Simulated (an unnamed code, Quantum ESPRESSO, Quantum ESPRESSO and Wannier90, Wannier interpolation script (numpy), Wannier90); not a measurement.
# FeGe: intrinsic Hall effects

How large a transverse current does the Berry curvature of FeGe drive, and how does it follow the filling?

Main program and level: Quantum ESPRESSO and Wannier90; PBE, plane waves, spinors with spin–orbit coupling; Wannier interpolation.

The database entry behind the starting cell differs from later determinations by our own check (about 0.2 % short), so it need not match the best structure at ambient conditions.

### Step 1. The starting structure

Symmetry: P2_13, No. 198, cubic system. The conventional cell has a = 4.689 Å, b = 4.689 Å, c = 4.689 Å, α = 90.00°, β = 90.00°, γ = 90.00°. Nearest to Fe lie 7 Ge at 2.38 to 2.64 Å. Ge has 7 Fe at 2.38 to 2.64 Å nearest. Farther neighbours are not listed.

The cell is taken from the Crystallography Open Database. 

### Step 2. SCF on spinors

Anomalous and spin Hall currents need spin–orbit coupling here, so the states are spinors from the start. The run fixes the density and the energy scale for the windows of the Wannier step. With the coupling on, the direction of the moments lowers the symmetry and decides which components may be finite.

Starting order: parallel moments, majority spin along (0.58, 0.58, 0.58).

The input, scf.in:

```
&control
  calculation = 'scf', prefix = 'w', outdir = './tmp', pseudo_dir = './pseudo'
/
&system
  ibrav = 0, nat = 8, ntyp = 2
  ecutwfc = 68
  occupations = 'smearing', smearing = 'fd', degauss = 0.003675
  nbnd = 179
  noncolin = .true., lspinorb = .true.
  starting_magnetization(1) = 0.262, angle1(1) = 54.7356, angle2(1) = 45.0000
/
&electrons
  conv_thr = 1e-09, mixing_beta = 0.4, mixing_mode = 'plain', electron_maxstep = 100
/
CELL_PARAMETERS angstrom
 4.68900000 0.00000000 0.00000000
 0.00000000 4.68900000 0.00000000
 0.00000000 0.00000000 4.68900000
ATOMIC_SPECIES
 Fe 1.0 Fe.upf
 Ge 1.0 Ge.upf
ATOMIC_POSITIONS crystal
 Fe 0.13500000 0.13500000 0.13500000
 Fe 0.36500000 0.86500000 0.63500000
 Fe 0.63500000 0.36500000 0.86500000
 Fe 0.86500000 0.63500000 0.36500000
 Ge 0.84200000 0.84200000 0.84200000
 Ge 0.65800000 0.15800000 0.34200000
 Ge 0.34200000 0.65800000 0.15800000
 Ge 0.15800000 0.34200000 0.65800000
K_POINTS automatic
 4 4 4 0 0 0
```

Started as:

```console
> OMP_NUM_THREADS=1 mpirun -n 8 pw.x -nk 8 -in scf.in > scf.out
```

Log:

```text
[excerpt: banner, timings and solver notes left out]
Program PWSCF v.7.5 starts
     bravais-lattice index     =            0
     lattice parameter (alat)  =       8.8609  a.u.
     unit-cell volume          =     695.7245 (a.u.)^3
     number of atoms/cell      =            8
     number of atomic types    =            2
     number of electrons       =       120.00
     number of Kohn-Sham states=          179
     kinetic-energy cutoff     =      68.0000  Ry
     charge density cutoff     =     272.0000  Ry
     scf convergence threshold =      1.0E-09
     mixing beta               =       0.4000
     number of iterations used =            8  plain     mixing
     Exchange-correlation= PBE
                           (   1   4   3   4   0   0   0)
     Noncollinear calculation with spin-orbit
     celldm(1)=   8.860926  celldm(2)=   0.000000  celldm(3)=   0.000000
     celldm(4)=   0.000000  celldm(5)=   0.000000  celldm(6)=   0.000000
     crystal axes: (cart. coord. in units of alat)
               a(1) = (   1.000000   0.000000   0.000000 )
               a(2) = (   0.000000   1.000000   0.000000 )
               a(3) = (   0.000000   0.000000   1.000000 )
     reciprocal axes: (cart. coord. in units 2 pi/alat)
               b(1) = (  1.000000  0.000000  0.000000 )
               b(2) = (  0.000000  1.000000  0.000000 )
               b(3) = (  0.000000  0.000000  1.000000 )
     PseudoPot. # 1 for Fe read from file:
     ./pseudo/Fe.upf
     Pseudo is Norm-conserving + core correction, Zval = 16.0
     Generated using ONCVPSP code by D. R. Hamann
     PseudoPot. # 2 for Ge read from file:
     ./pseudo/Ge.upf
     Pseudo is Norm-conserving + core correction, Zval = 14.0
     Generated using ONCVPSP code by D. R. Hamann
     atomic species   valence    mass     pseudopotential
     Fe               16.00     1.00000     Fe( 1.00)
     Ge               14.00     1.00000     Ge( 1.00)
      3 Sym. Ops. (no inversion) found
   Cartesian axes
     site n.     atom                  positions (alat units)
         1        Fe     tau(   1) = (   0.1350000   0.1350000   0.1350000  )
         2        Fe     tau(   2) = (   0.3650000   0.8650000   0.6350000  )
         3        Fe     tau(   3) = (   0.6350000   0.3650000   0.8650000  )
         4        Fe     tau(   4) = (   0.8650000   0.6350000   0.3650000  )
         5        Ge     tau(   5) = (   0.8420000   0.8420000   0.8420000  )
         6        Ge     tau(   6) = (   0.6580000   0.1580000   0.3420000  )
[... cut ...]
   -34.3330 -34.3076 -34.2856 -34.2619 -34.0385 -34.0359 -34.0134 -33.9994
    -7.3992  -7.3977  -7.3901  -7.3885  -7.3841  -7.3829  -7.3791  -7.3772
    -7.3739  -7.3726  -7.3715  -7.3704  -7.3673  -7.3657  -7.3558  -7.3553
    -6.8291  -6.8270  -6.8242  -6.8232  -6.8172  -6.8160  -6.8133  -6.8103
    -6.8028  -6.8007  -6.7961  -6.7948  -6.7861  -6.7848  -6.7822  -6.7799
    -6.7705  -6.7689  -6.7679  -6.7664  -6.7571  -6.7534  -6.7514  -6.7495
     7.2384   7.2385   7.3309   7.3311   8.3221   8.3223   8.3846   8.3848
    11.5704  11.5705  11.6181  11.6182  12.7324  12.7326  12.8357  12.8359
    14.5392  14.5402  14.6290  14.6301  15.0585  15.0592  15.3195  15.3212
    15.3315  15.3319  15.4223  15.4232  15.9205  15.9210  15.9571  15.9592
    16.1580  16.1643  16.3160  16.3232  16.3912  16.3965  16.4632  16.4666
    17.1216  17.1235  17.1400  17.1429  17.3276  17.3404  17.4049  17.4159
    17.5406  17.5428  17.7424  17.7429  18.5667  18.5669  18.8871  18.8873
    19.9538  19.9539  20.3623  20.3624  21.2919  21.2925  21.7836  21.7837
    22.9504  22.9510  23.0557  23.0566  23.5502  23.5504  23.7597  23.7599
    24.5192  24.5194  24.5997  24.5998  25.2453  25.2455  25.4311  25.4312
    27.5106  27.5110  27.7494  27.7539  27.7890  27.7937  27.9634  27.9639
    28.9412  28.9414  29.0730  29.0731  29.4048  29.4051  29.5449  29.5450
    30.9690  30.9692  31.1078  31.1078  32.7891  32.7894  32.8467  32.8468
    33.5006  33.5008  33.6160
     the Fermi energy is    17.7160 ev
!    total energy              =   -1716.92552708 Ry
     estimated scf accuracy    <          3.7E-10 Ry
     smearing contrib. (-TS)   =      -0.00411443 Ry
     internal energy E=F+TS    =   -1716.92141265 Ry
     The total energy is F=E-TS. E is the sum of the following terms:
     one-electron contribution =    -647.65037603 Ry
     hartree contribution      =     416.81857728 Ry
     xc contribution           =    -317.21649156 Ry
     ewald contribution        =   -1168.87312234 Ry
     total magnetization       =     2.64     2.64     2.64 Bohr mag/cell
     absolute magnetization    =     5.91 Bohr mag/cell
     convergence has been achieved in  24 iterations
     XML data file, charge density, pseudopotentials, collected wavefunctions
     Called by init_run:
     Called by electrons:
     Called by c_bands:
     Called by *egterg:
     Called by h_psi:
                                        0.00s GPU  (     305 calls)
     General routines
     Parallel routines
=------------------------------------------------------------------------------=
   JOB DONE.
=------------------------------------------------------------------------------=
=------------------------------------------------------------------------------=
   JOB DONE.
=------------------------------------------------------------------------------=
```

The job ended after 6.6 min (8 MPI ranks of Arm Neoverse V2, shared host; 53 min of CPU time).

Read from the output:

| Property | Result |
| --- | --- |
| Fermi energy | 17.72 eV |
| magnetization | 2.64, 2.64, 2.64 μB |
| absolute magnetization | 5.91 μB |

Spin moment in the sphere by atom:

```csv
atom,x (μB),y (μB),z (μB),size
Fe1,0.75,0.75,0.75,1.29
Fe2,0.73,0.76,0.74,1.29
Fe3,0.74,0.73,0.76,1.29
Fe4,0.76,0.74,0.73,1.29
Ge5,-0.04,-0.04,-0.04,0.06
Ge6,-0.04,-0.04,-0.04,0.06
Ge7,-0.04,-0.04,-0.04,0.06
Ge8,-0.04,-0.04,-0.04,0.06
```

The run ends ferromagnetic, in the typed pattern.

### Step 3. Reference path

A path that lies mostly off the mesh serves as the test of the interpolation.

The input, bands.in:

```
&control
  calculation = 'bands', prefix = 'w', outdir = './tmp', pseudo_dir = './pseudo', verbosity = 'low'
/
&system
  ibrav = 0, nat = 8, ntyp = 2
  ecutwfc = 68
  occupations = 'smearing', smearing = 'fd', degauss = 0.003675
  nbnd = 179
  noncolin = .true., lspinorb = .true.
  starting_magnetization(1) = 0.262, angle1(1) = 54.7356, angle2(1) = 45.0000
/
&electrons
  conv_thr = 1e-09, mixing_beta = 0.4, mixing_mode = 'plain', electron_maxstep = 100, diago_full_acc = .true.
/
CELL_PARAMETERS angstrom
 4.68900000 0.00000000 0.00000000
 0.00000000 4.68900000 0.00000000
 0.00000000 0.00000000 4.68900000
ATOMIC_SPECIES
 Fe 1.0 Fe.upf
 Ge 1.0 Ge.upf
ATOMIC_POSITIONS crystal
 Fe 0.13500000 0.13500000 0.13500000
 Fe 0.36500000 0.86500000 0.63500000
 Fe 0.63500000 0.36500000 0.86500000
 Fe 0.86500000 0.63500000 0.36500000
 Ge 0.84200000 0.84200000 0.84200000
 Ge 0.65800000 0.15800000 0.34200000
 Ge 0.34200000 0.65800000 0.15800000
 Ge 0.15800000 0.34200000 0.65800000
K_POINTS crystal_b
6
 0.00000000 0.00000000 0.00000000 10
 0.00000000 0.50000000 0.00000000 10
 0.50000000 0.50000000 0.00000000 10
 0.00000000 0.00000000 0.00000000 10
 0.50000000 0.50000000 0.50000000 10
 0.00000000 0.50000000 0.00000000 10
```

Started as:

```console
> OMP_NUM_THREADS=1 mpirun -n 8 pw.x -nk 8 -in bands.in > bands.out
```

Log:

```text
[excerpt: banner, timings and solver notes left out]
[banner, memory and clock lines left out]
     bravais-lattice index     =            0
     lattice parameter (alat)  =       8.8609  a.u.
     unit-cell volume          =     695.7245 (a.u.)^3
     number of atoms/cell      =            8
     number of atomic types    =            2
     number of electrons       =       120.00
     number of Kohn-Sham states=          179
     kinetic-energy cutoff     =      68.0000  Ry
     charge density cutoff     =     272.0000  Ry
     Exchange-correlation= PBE
[...]
19.4528  19.4610  19.5942  19.6064  21.2266  21.2437  21.6124  21.6396
    21.6926  21.7154  22.0775  22.1049  22.1552  22.1753  22.4687  22.4914
    23.4498  23.4506  23.7048  23.7051  24.3126  24.3182  24.4950  24.4994
    26.9279  26.9328  27.0010  27.0064  28.6934  28.6936  28.7660  28.7679
    29.2590  29.2638  29.2981  29.3049  31.3115  31.3325  31.4168  31.4390
    33.0924  33.0968  33.1618  33.1662  34.2482  34.2683  34.3358  34.3581
    34.8848  34.8901  34.9068
     XML data file, pseudopotentials, collected wavefunctions
                                        0.00s GPU  (     329 calls)
                                        0.00s GPU  (     329 calls)
```

The job ended after 6 min (8 MPI ranks).

### Step 4. Non-self-consistent run

This interface needs every point of a uniform mesh, without symmetry, and many empty states for the outer window.

The input, nscf.in:

```
&control
  calculation = 'nscf', prefix = 'w', outdir = './tmp', pseudo_dir = './pseudo', verbosity = 'low'
/
&system
  ibrav = 0, nat = 8, ntyp = 2
  ecutwfc = 68
  occupations = 'smearing', smearing = 'fd', degauss = 0.003675
  nbnd = 282
  noncolin = .true., lspinorb = .true.
  starting_magnetization(1) = 0.262, angle1(1) = 54.7356, angle2(1) = 45.0000
  nosym = .true., noinv = .true.
/
&electrons
  conv_thr = 1e-09, mixing_beta = 0.4, mixing_mode = 'plain', electron_maxstep = 100, diago_full_acc = .true.
/
CELL_PARAMETERS angstrom
 4.68900000 0.00000000 0.00000000
 0.00000000 4.68900000 0.00000000
 0.00000000 0.00000000 4.68900000
ATOMIC_SPECIES
 Fe 1.0 Fe.upf
 Ge 1.0 Ge.upf
ATOMIC_POSITIONS crystal
 Fe 0.13500000 0.13500000 0.13500000
 Fe 0.36500000 0.86500000 0.63500000
 Fe 0.63500000 0.36500000 0.86500000
 Fe 0.86500000 0.63500000 0.36500000
 Ge 0.84200000 0.84200000 0.84200000
 Ge 0.65800000 0.15800000 0.34200000
 Ge 0.34200000 0.65800000 0.15800000
 Ge 0.15800000 0.34200000 0.65800000
K_POINTS crystal
27
 0.0000000000 0.0000000000 0.0000000000 0.03703704
 0.0000000000 0.0000000000 0.3333333333 0.03703704
 0.0000000000 0.0000000000 0.6666666667 0.03703704
 ... (the rest of the uniform mesh)
```

Started as:

```console
> OMP_NUM_THREADS=1 mpirun -n 8 pw.x -nk 8 -in nscf.in > nscf.out
```

Log:

```text
[excerpt: banner, timings and solver notes left out]
[banner, memory and clock lines left out]
     bravais-lattice index     =            0
     lattice parameter (alat)  =       8.8609  a.u.
     unit-cell volume          =     695.7245 (a.u.)^3
     number of atoms/cell      =            8
     number of atomic types    =            2
     number of electrons       =       120.00
     number of Kohn-Sham states=          282
     kinetic-energy cutoff     =      68.0000  Ry
     charge density cutoff     =     272.0000  Ry
[...]
50.6302  50.6373  50.7823  50.8608  51.3778  51.5293  51.7073  51.7914
    53.2741  53.2826  53.6337  53.6442  54.0231  54.0404  54.3565  54.3769
    54.5382  54.5513  55.1352  55.1493  55.4105  55.4516  56.0010  56.0256
    56.2308  56.2677  56.2929  56.3272  56.3445  56.4019  56.7911  56.8776
    57.1231  57.1393
     the Fermi energy is    17.7055 ev
     (compare with:    17.7160 eV, computed in scf)
     XML data file, pseudopotentials, collected wavefunctions
                                        0.00s GPU  (     166 calls)
                                        0.00s GPU  (     166 calls)
```

Elapsed: 6.2 min, on 8 MPI ranks.

### Step 5. Overlaps, projections and spin matrices

Overlaps between neighbouring points give spreads and the position operator; the spin matrices serve the spin current.

The input, pw2wan.in:

```
&inputpp
  outdir = './tmp', prefix = 'w', seedname = 'w'
  write_mmn = .true., write_amn = .true., write_spn = .true., spn_formatted = .true.
/
```

Started as:

```console
> OMP_NUM_THREADS=1 mpirun -n 8 pw2wannier90.x -in pw2wan.in > pw2wannier90.out
```

Log:

```text
[excerpt: banner, timings and solver notes left out]
[banner, memory and clock lines left out]
     Reading nscf_save data
     ./tmp/w.save/
     IMPORTANT: XC functional enforced from input :
     Exchange-correlation= PBE
                           (   1   4   3   4   0   0   0)
     Any further DFT definition will be discarded
     Please, verify this is what you really want
     Reading collected, re-writing distributed wavefunctions
      Spin CASE ( non-collinear )
  Wannier mode is: standalone
  -----------------
  *** Reading nnkp
  -----------------
[...]
0.135000    0.135000    0.135000  1  1  1    1.000000
[... cut ...]
  *** Compute  A projections
  Number of local k points =       27
  AMN calculated
  ---------------
  *** Compute  M
  ---------------
  Number of local k points =       27
  MMN calculated
  ------------------
  *** Compute  Spin
  ------------------
  Number of local k points =       27
  SPIN calculated
  *** Orbital terms are not computed
  *** SHC terms are not computed
  ----------------
  *** Write bands
  ----------------
  *** Plot info is not printed
  *** Parity info is not printed
  ------------
  *** Stop pp
  ------------
     Internal routines:
     Internal routines:
```

Elapsed: 40 s, on 8 MPI ranks; 5.3 min of CPU time.

### Step 6. Wannier90

The subspace is chosen for smoothness across the zone with the frozen states kept; with no localisation steps the functions are the projections of the trial orbitals on that subspace.

The input, w.win:

```
num_wann = 104
num_bands = 210
exclude_bands = 1-72
dis_win_max = 55.88
dis_froz_max = 19.72
dis_num_iter = 100
dis_conv_tol = 1e-7
dis_mix_ratio = 0.8
num_iter = 0
conv_tol = 1e-6
conv_window = 4
num_print_cycles = 50
guiding_centres = true
spinors = true
spn_formatted = true
write_u_matrices = true
begin projections
f=0.135000,0.135000,0.135000:s;p;d
f=0.365000,0.865000,0.635000:s;p;d
f=0.635000,0.365000,0.865000:s;p;d
f=0.865000,0.635000,0.365000:s;p;d
f=0.842000,0.842000,0.842000:s;p
f=0.658000,0.158000,0.342000:s;p
f=0.342000,0.658000,0.158000:s;p
f=0.158000,0.342000,0.658000:s;p
end projections
begin unit_cell_cart
ang
 4.68900000 0.00000000 0.00000000
 0.00000000 4.68900000 0.00000000
 0.00000000 0.00000000 4.68900000
end unit_cell_cart
begin atoms_frac
Fe 0.13500000 0.13500000 0.13500000
Fe 0.36500000 0.86500000 0.63500000
Fe 0.63500000 0.36500000 0.86500000
Fe 0.86500000 0.63500000 0.36500000
Ge 0.84200000 0.84200000 0.84200000
Ge 0.65800000 0.15800000 0.34200000
Ge 0.34200000 0.65800000 0.15800000
Ge 0.15800000 0.34200000 0.65800000
end atoms_frac
mp_grid = 3 3 3
begin kpoints
 0.0000000000 0.0000000000 0.0000000000
 0.0000000000 0.0000000000 0.3333333333
 0.0000000000 0.0000000000 0.6666666667
 ... (the rest of the uniform mesh)
end kpoints
```

Started as:

```console
> OMP_NUM_THREADS=1 mpirun -n 8 wannier90.x w > wannier90.out
```

Log:

```text
[excerpt: banners, tables of k-points and intermediate centres left out]
                                    SYSTEM
                                    ------
                              Lattice Vectors (Ang)
                    a_1     4.689000   0.000000   0.000000
                    a_2     0.000000   4.689000   0.000000
                    a_3     0.000000   0.000000   4.689000
                   Unit Cell Volume:     103.09573  (Ang^3)
                        Reciprocal-Space Vectors (Ang^-1)
                    b_1     1.339984   0.000000   0.000000
                    b_2     0.000000   1.339984   0.000000
                    b_3     0.000000   0.000000   1.339984
 *----------------------------------------------------------------------------*
 |   Site       Fractional Coordinate          Cartesian Coordinate (Ang)     |
 +----------------------------------------------------------------------------+
 | fe   1   0.13500   0.13500   0.13500   |    0.63301   0.63301   0.63301    |
 | fe   2   0.36500   0.86500   0.63500   |    1.71148   4.05598   2.97751    |
 | fe   3   0.63500   0.36500   0.86500   |    2.97751   1.71148   4.05598    |
 | fe   4   0.86500   0.63500   0.36500   |    4.05598   2.97751   1.71148    |
 | ge   1   0.84200   0.84200   0.84200   |    3.94814   3.94814   3.94814    |
[... cut ...]
  WF centre and spread   86  (  3.052089,  0.834745,  1.673923 )     1.34800394
  WF centre and spread   87  (  3.012995,  0.708664,  1.508496 )     1.37336403
  WF centre and spread   88  (  3.015068,  0.707581,  1.509985 )     1.34802773
  WF centre and spread   89  (  1.602559,  3.086428,  0.741917 )     1.33762409
  WF centre and spread   90  (  1.602696,  3.086316,  0.741819 )     1.30734068
  WF centre and spread   91  (  1.508992,  3.012959,  0.708748 )     1.37339341
  WF centre and spread   92  (  1.509489,  3.015105,  0.707498 )     1.34799896
  WF centre and spread   93  (  1.635759,  3.180185,  0.668392 )     1.37337160
  WF centre and spread   94  (  1.636989,  3.179341,  0.670615 )     1.34806112
  WF centre and spread   95  (  1.675923,  3.053243,  0.835526 )     1.37340465
  WF centre and spread   96  (  1.673986,  3.052011,  0.834935 )     1.34802255
  WF centre and spread   97  (  0.741933,  1.602556,  3.086458 )     1.33770846
  WF centre and spread   98  (  0.741804,  1.602699,  3.086286 )     1.30725624
  WF centre and spread   99  (  0.836099,  1.675846,  3.053165 )     1.37342507
  WF centre and spread  100  (  0.834362,  1.674064,  3.052089 )     1.34800127
  WF centre and spread  101  (  0.708619,  1.508587,  3.013225 )     1.37341714
  WF centre and spread  102  (  0.707626,  1.509893,  3.014838 )     1.34797574
  WF centre and spread  103  (  0.668532,  1.635888,  3.180542 )     1.37340675
  WF centre and spread  104  (  0.670476,  1.636859,  3.178984 )     1.34802596
  Sum of centres and spreads (243.828010,243.828012,243.828011 )   127.87158516
         Spreads (Ang^2)       Omega I      =    71.640440349
        ================       Omega D      =     0.003724550
                               Omega OD     =    56.227420702
    Final Spread (Ang^2)       Omega Total  =   127.871585601
 Writing checkpoint file w.chk... done
 *---------------------------------------------------------------------------*
 |                               PLOTTING                                    |
 *---------------------------------------------------------------------------*
 *===========================================================================*
 *===========================================================================*
 All done: wannier90 exiting
```

Wannier90's subspace iteration was stopped at its cap, which is common practice; the check of the interpolation is the first test of the model.

Read from the output:

```
gauge-invariant spread : 71.64 Å²
diagonal spread        : 0.003725 Å²
off-diagonal spread    : 56.23 Å²
total spread           : 127.9 Å²
```

(Part 1 of 4 ends here.)

[Logs and program files are shortened in this print: banners, set-up blocks, solver, clock and traceback lines can be left out without a mark of their own.]

[Logs are printed without paths, hosts, clocks, repeated set-up lines and the standing remarks that a program may print on its own settings, such as how far it seeks lower states.]

[Hosts, paths, dates, database ids (printed as entryN), source tags and the programs' standing remarks are cut or masked in the printed files.]

[Where a cell is said to come from a database of computed structures, the database is the Materials Project.]

[Lattice constants of own cells that a recipe calls measured were typed without a cited source.]
